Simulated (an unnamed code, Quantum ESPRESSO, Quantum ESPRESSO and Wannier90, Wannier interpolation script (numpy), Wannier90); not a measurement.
**Fe: intrinsic Hall effects**

Wanted: a Wannier model of Fe with spin–orbit coupling, checked against the run, and its Hall response.

Calculated with Quantum ESPRESSO and Wannier90; PBE, plane waves, spinors with spin–orbit coupling; Wannier interpolation.

**What experiment says.** Anomalous Hall conductivity: 1032 S/cm (counted along the magnetisation); bulk iron, as quoted in X. Wang, D. Vanderbilt, J. R. Yates and I. Souza, arXiv:0708.0858 (2007), Table II.

Most raw output is cut from this account.

## Step 1: Set-up

It takes space group Im-3m (No. 229, cubic). The conventional cell has a = 2.840 Å, b = 2.840 Å, c = 2.840 Å, α = 90.00°, β = 90.00°, γ = 90.00°. Nearest to Fe lie 8 Fe at 2.46 Å.

The cell is taken from the Crystallography Open Database. 

## Step 2: Self-consistent run

Without spin–orbit coupling the anomalous Hall conductivity of a collinear magnet vanishes, so the run uses two-component states. It also sets the energy scale for the windows of the Wannier step. With the coupling on, the direction of the moments lowers the symmetry and decides which components may be finite.

Starting order: parallel moments, majority spin along (0.58, 0.58, 0.58).

Input file scf.in:

```
&control
  calculation = 'scf', prefix = 'w', outdir = './tmp', pseudo_dir = './pseudo'
/
&system
  ibrav = 0, nat = 1, ntyp = 1
  ecutwfc = 77
  occupations = 'smearing', smearing = 'fd', degauss = 0.003675
  nbnd = 29
  noncolin = .true., lspinorb = .true.
  starting_magnetization(1) = 0.262, angle1(1) = 54.7356, angle2(1) = 45.0000
/
&electrons
  conv_thr = 1e-09, mixing_beta = 0.4, mixing_mode = 'plain', electron_maxstep = 100
/
CELL_PARAMETERS angstrom
 -1.42016333 1.42016333 1.42016333
 1.42016333 -1.42016333 1.42016333
 1.42016333 1.42016333 -1.42016333
ATOMIC_SPECIES
 Fe 1.0 Fe.upf
ATOMIC_POSITIONS crystal
 Fe 0.00000000 0.00000000 0.00000000
K_POINTS automatic
 10 10 10 0 0 0
```

The run is started by

```
$ OMP_NUM_THREADS=1 mpirun -n 4 pw.x -nk 4 -in scf.in > scf.out
```

Wall time 48 s (4 MPI ranks of Arm Neoverse N1, shared host); 3.2 min of CPU time.

This step gave:

```
Fermi energy           : 18.34 eV
magnetization          : 1.25, 1.25, 1.25 μB
absolute magnetization : 2.33 μB
```

Spin moment in the sphere by atom:

```
atom  x (μB)  y (μB)  z (μB)  size
 Fe1    1.29    1.29    1.29  2.24
```

The run ends ferromagnetic, in the typed pattern.

## Step 3: States along a path

A path that lies mostly off the mesh serves as the test of the interpolation.

Input file bands.in:

```
&control
  calculation = 'bands', prefix = 'w', outdir = './tmp', pseudo_dir = './pseudo', verbosity = 'low'
/
&system
  ibrav = 0, nat = 1, ntyp = 1
  ecutwfc = 77
  occupations = 'smearing', smearing = 'fd', degauss = 0.003675
  nbnd = 29
  noncolin = .true., lspinorb = .true.
  starting_magnetization(1) = 0.262, angle1(1) = 54.7356, angle2(1) = 45.0000
/
&electrons
  conv_thr = 1e-09, mixing_beta = 0.4, mixing_mode = 'plain', electron_maxstep = 100, diago_full_acc = .true.
/
CELL_PARAMETERS angstrom
 -1.42016333 1.42016333 1.42016333
 1.42016333 -1.42016333 1.42016333
 1.42016333 1.42016333 -1.42016333
ATOMIC_SPECIES
 Fe 1.0 Fe.upf
ATOMIC_POSITIONS crystal
 Fe 0.00000000 0.00000000 0.00000000
K_POINTS crystal_b
6
 0.00000000 0.00000000 0.00000000 10
 0.50000000 -0.50000000 0.50000000 10
 0.00000000 -0.00000000 0.50000000 10
 0.00000000 0.00000000 0.00000000 10
 0.25000000 0.25000000 0.25000000 10
 0.50000000 -0.50000000 0.50000000 10
```

The run is started by

```
$ OMP_NUM_THREADS=1 mpirun -n 4 pw.x -nk 4 -in bands.in > bands.out
```

Run time: 12 s. Hardware: 4 MPI ranks; 49 s of CPU time.

## Step 4: States on the Wannier mesh

This interface needs every point of a uniform mesh, without symmetry, and many empty states for the outer window.

Input file nscf.in:

```
&control
  calculation = 'nscf', prefix = 'w', outdir = './tmp', pseudo_dir = './pseudo', verbosity = 'low'
/
&system
  ibrav = 0, nat = 1, ntyp = 1
  ecutwfc = 77
  occupations = 'smearing', smearing = 'fd', degauss = 0.003675
  nbnd = 46
  noncolin = .true., lspinorb = .true.
  starting_magnetization(1) = 0.262, angle1(1) = 54.7356, angle2(1) = 45.0000
  nosym = .true., noinv = .true.
/
&electrons
  conv_thr = 1e-09, mixing_beta = 0.4, mixing_mode = 'plain', electron_maxstep = 100, diago_full_acc = .true.
/
CELL_PARAMETERS angstrom
 -1.42016333 1.42016333 1.42016333
 1.42016333 -1.42016333 1.42016333
 1.42016333 1.42016333 -1.42016333
ATOMIC_SPECIES
 Fe 1.0 Fe.upf
ATOMIC_POSITIONS crystal
 Fe 0.00000000 0.00000000 0.00000000
K_POINTS crystal
343
 0.0000000000 0.0000000000 0.0000000000 0.00291545
 0.0000000000 0.0000000000 0.1428571429 0.00291545
 0.0000000000 0.0000000000 0.2857142857 0.00291545
 ... (the rest of the uniform mesh)
```

The run is started by

```
$ OMP_NUM_THREADS=1 mpirun -n 4 pw.x -nk 4 -in nscf.in > nscf.out
```

Run time: 1.9 min. Hardware: 4 MPI ranks.

## Step 5: Overlaps, projections and spin matrices

Overlaps between neighbouring points give spreads and the position operator; the spin matrices serve the spin current.

Input file pw2wan.in:

```
&inputpp
  outdir = './tmp', prefix = 'w', seedname = 'w'
  write_mmn = .true., write_amn = .true., write_spn = .true., spn_formatted = .true., write_uHu = .true.
/
```

The run is started by

```
$ OMP_NUM_THREADS=1 mpirun -n 4 pw2wannier90.x -in pw2wan.in > pw2wannier90.out
```

Elapsed: 2.2 min, on 4 MPI ranks; 8.7 min of CPU time.

## Step 6: Wannier90

The subspace is chosen for smoothness across the zone with the frozen states kept; with no localisation steps the functions are the projections of the trial orbitals on that subspace.

Input file w.win:

```
num_wann = 18
num_bands = 38
exclude_bands = 1-8
dis_win_max = 70.02
dis_froz_max = 21.34
dis_num_iter = 100
dis_conv_tol = 1e-7
dis_mix_ratio = 0.8
num_iter = 0
conv_tol = 1e-6
conv_window = 4
num_print_cycles = 50
guiding_centres = true
spinors = true
spn_formatted = true
write_u_matrices = true
begin projections
f=0.000000,0.000000,0.000000:s;p;d
end projections
begin unit_cell_cart
ang
 -1.42016333 1.42016333 1.42016333
 1.42016333 -1.42016333 1.42016333
 1.42016333 1.42016333 -1.42016333
end unit_cell_cart
begin atoms_frac
Fe 0.00000000 0.00000000 0.00000000
end atoms_frac
mp_grid = 7 7 7
begin kpoints
 0.0000000000 0.0000000000 0.0000000000
 0.0000000000 0.0000000000 0.1428571429
 0.0000000000 0.0000000000 0.2857142857
 ... (the rest of the uniform mesh)
end kpoints
```

The run is started by

```
$ OMP_NUM_THREADS=1 mpirun -n 4 wannier90.x w > wannier90.out
```

This step gave:

| Property | Result |
| --- | --- |
| gauge-invariant spread | 9.916 Å² |
| diagonal spread | 9.80e-6 Å² |
| off-diagonal spread | 8.185 Å² |
| total spread | 18.10 Å² |

## Step 7: Check of the interpolation

Before any sum the model is held against the path.

Input file w.win:

```
(the same file with)
geninterp = true
```

The run is started by

```
$ OMP_NUM_THREADS=1 postw90.x w > geninterp.out
```

Wannier model against the run's bands. The electronic bands at the labelled points (eV, zero at the Fermi level; # counts the bands kept):

```
  point     #5     #6     #7     #8     #9    #10    #11    #12
      Γ  -2.29  -1.15  -1.15  -0.28  -0.25  -0.23   1.85   1.85
halfway  -1.85  -1.14  -0.62   0.06   0.12   0.21   1.06   2.80
      H   0.06   0.10   0.13   2.43   2.47   2.50  10.82  10.84
halfway  -1.88  -1.32   0.05   0.23   0.84   2.61   5.83   6.97
      N  -1.06  -0.95   0.36   0.49   0.51   1.70   2.11   2.79
halfway  -1.30  -1.12  -1.06  -0.92  -0.58   1.10   1.50   1.94
      Γ  -2.29  -1.15  -1.15  -0.28  -0.25  -0.23   1.85   1.85
halfway  -1.25  -1.21  -1.12  -1.09   0.03   1.79   1.85   2.13
      P  -1.79  -1.78  -0.92  -0.92   2.15   2.15   9.37   9.38
halfway  -1.77  -1.34  -0.59  -0.58   1.80   1.81   8.80   8.82
      H   0.06   0.10   0.13   2.43   2.47   2.50  10.82  10.84
```

The same for DFT:

```
point     #5     #6     #7     #8     #9    #10   #11   #12
    Γ  -2.29  -1.15  -1.15  -0.28  -0.25  -0.23  1.85  1.85
    H   0.06   0.10   0.13   2.43   2.47   2.50  9.71  9.75
    N  -1.06  -0.95   0.37   0.51   0.54   1.69  2.12  2.77
    Γ  -2.29  -1.15  -1.15  -0.28  -0.25  -0.23  1.85  1.85
    P  -1.77  -1.76  -0.91  -0.91   2.17   2.17  8.57  8.60
    H   0.06   0.10   0.13   2.43   2.47   2.50  9.71  9.75
```

Read from the output:

- miss along the path near the Fermi energy, r.m.s.: 0.0071 eV
- miss along the path near the Fermi energy, largest: 0.0548 eV

## Step 8: Hall conductivity by postw90

postw90 sums the same curvature point by point at zero temperature, here on a coarse mesh as a check of size and sign.

Input file w.win:

```
(the same file with)
berry = true
berry_task = ahc
berry_kmesh = 35 35 35
berry_curv_adpt_kmesh = 3
berry_curv_adpt_kmesh_thresh = 200
fermi_energy_min = 17.3379
fermi_energy_max = 19.3379
fermi_energy_step = 0.1
```

The run is started by

```
$ OMP_NUM_THREADS=1 mpirun -n 4 postw90.x w > ahc.out
```

T = 0 K, mesh [35, 35, 35]. Anomalous Hall conductivity, yz = zx = xy against shift of the Fermi energy, zero at the Fermi energy typed for the model:

```
shift of the Fermi energy (eV)  anomalous Hall conductivity, yz = zx = xy (S/cm)
                        -1.000                                              -535
                        -0.900                                              93.1
                        -0.800                                               149
                        -0.700                                               128
                        -0.600                                              69.8
                        -0.500                                              -212
                        -0.400                                              -203
                        -0.300                                              -517
                        -0.200                                              -300
                        -0.100                                              -235
                         0.000                                              -409
                         0.100                                              -374
                         0.200                                              -304
                         0.300                                              -287
                         0.400                                              -251
                         0.500                                              -250
                         0.600                                              -243
                         0.700                                              -199
                         0.800                                              -215
                         0.900                                              -250
                         1.000                                             -81.7
```

The scan is centred on the Fermi energy typed for the model. At zero temperature and on this coarse mesh it is a rough check: at zero shift it gives (-409, -409, -409) S/cm, and the dense sum at 300 K, made further on, gives (-477, -477, -477).

## Step 9: Orbital magnetisation by postw90

The orbital magnetisation comes from the same model with one more set of matrix elements.

Input file w.win:

```
(the same file with)
berry = true
berry_task = morb
berry_kmesh = 42 42 42
fermi_energy = 18.3379
```

The run is started by

```
$ OMP_NUM_THREADS=1 mpirun -n 4 postw90.x w > morb.out
```

M_orb = (-0.0375, -0.0375, -0.0375) μB a cell, in postw90's sign (it counts the electron's negative charge, so orbital angular momentum parallel to the spin gives a negative number along the spin axis). The atom-centred orbital moment of the model is 0.055 μB; the modern theory also counts itinerant currents.

## Step 10: Berry-phase sums

Now the model is summed over the zone. Several meshes show the convergence; the finer ones use the symmetry of the state to skip equivalent points.

A script takes Wannier90's subspace and gauge as they are, with no iterations of its own, and reads the exact spin matrices. Pairs of states closer than 0.02 eV are damped in the spin and orbital sums (the key broadening serves the optics alone). Meshes are rounded to multiples of the Wannier mesh, and the results are averaged over the point group, which imposes its zeros and equalities. The key l_leaves_out drops the listed p shells from the orbital operator. Vectors are given as (σ_yz, σ_zx, σ_xy). The axis is that of the majority spin, which the programs print as a positive magnetization (up less down electrons); the magnetic moment of electrons points against their spin, so papers that count along it give the other sign.

Input file berry.in:

```
seed = w
model = wannier90
reduce_mesh = true
fermi_energy = 18.33790
temperature = 300
threads = 4
electrons = 8
moments = 1.294 1.294 1.294
meshes = 49 49 49  105 105 105  154 154 154
outer_window = 9.77 70.02
frozen_window = 9.77 21.34
l_leaves_out = 2  # p shells of the metals
broadening = 0.05
plane = -0.5 -0.5 -0.0  1 0 0  0 1 0
plane_points = 61
node_window = 0.2
node_mesh = 14
```

The run is started by

```
$ python berry.py berry.in
```

Run time: 3.1 min. Hardware: 4 threads; peak memory 0.49 GiB; 11 min of CPU time.

The model follows the run's bands within 1.5 eV of the Fermi energy to 7.1 meV r.m.s. and 55 meV at worst, inside the 50 and 400 meV that were set as limits.

On the meshes from coarse to fine the Hall conductivity along the spin axis at 300 K reads -810, -820 and -826 S/cm. The last step changes it by under 1 %, so at the Fermi energy the sum has settled for this model.

T = 300 K, mesh [154, 154, 154]. Anomalous Hall conductivity, yz = zx = xy against shift of the Fermi energy, zero at the neutral filling:

```
shift of the Fermi energy (eV)  anomalous Hall conductivity, yz = zx = xy (S/cm)
                         -1.50                                               426
                         -1.35                                              -143
                         -1.20                                              -244
                         -1.05                                              -142
                         -0.95                                              -477
                         -0.80                                               215
                         -0.65                                               255
                         -0.50                                             -93.9
                         -0.35                                              -335
                         -0.20                                              -365
                         -0.05                                              -432
                          0.00                                              -477
                          0.05                                              -487
                          0.20                                              -447
                          0.35                                              -363
                          0.50                                              -253
                          0.65                                              -232
                          0.80                                              -216
                          0.95                                              -205
                          1.05                                              -206
                          1.20                                              -220
                          1.35                                              -244
                          1.50                                              -281
```

(Continued in part 2 of 2.)

[Logs and program files are shortened in this print: banners, set-up blocks, solver, clock and traceback lines can be left out without a mark of their own.]

[Logs are printed without paths, hosts, clocks, repeated set-up lines and the standing remarks that a program may print on its own settings, such as how far it seeks lower states.]

[Hosts, paths, dates, database ids (printed as entryN), source tags and the programs' standing remarks are cut or masked in the printed files.]

[Where a cell is said to come from a database of computed structures, the database is the Materials Project.]

[Lattice constants of own cells that a recipe calls measured were typed without a cited source.]

[This study's Quantum ESPRESSO runs used version 7.5.]
